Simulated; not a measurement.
# From spin parameters to the magnetic ion

A crystal has the composition RbMCl3, where M is a 3d element. A calculation (PBE+U, spin-orbit coupling in second variation) gives:

| Quantity | Value |
| --- | --- |
| S | 1 |
| g, averaged over the cell's ions | ⊥ 2.1474, ∥ 2.1468 |
| moment in its sphere | 1.63 μB |

Q: Name the magnetic ion and its oxidation state.

The crystal is RbNiCl3, space group P6_3/mmc. The spin sits on Ni, with 6 Cl at 2.40 Å round it. With the usual charges of the other elements M must be +2. High-spin ions of that charge with S = 1 are d8 and d2, Ni and Ti; the sign of the g shift picks Ni²⁺ d⁸. Low-spin ions are left aside. The shift is positive: in a shell more than half full the orbital moment adds to the spin.

Run time: 55 s on 4 threads of Arm Neoverse V2, shared host (SCF, magnetic anisotropy and fields at the nuclei, PBE+U, spin-polarised, RbNiCl3, 10 atoms, k-mesh 3×3×3, cutoff 420 eV).

[Hosts, paths, dates, database ids (printed as entryN), source tags and the programs' standing remarks are cut or masked in the printed files.]
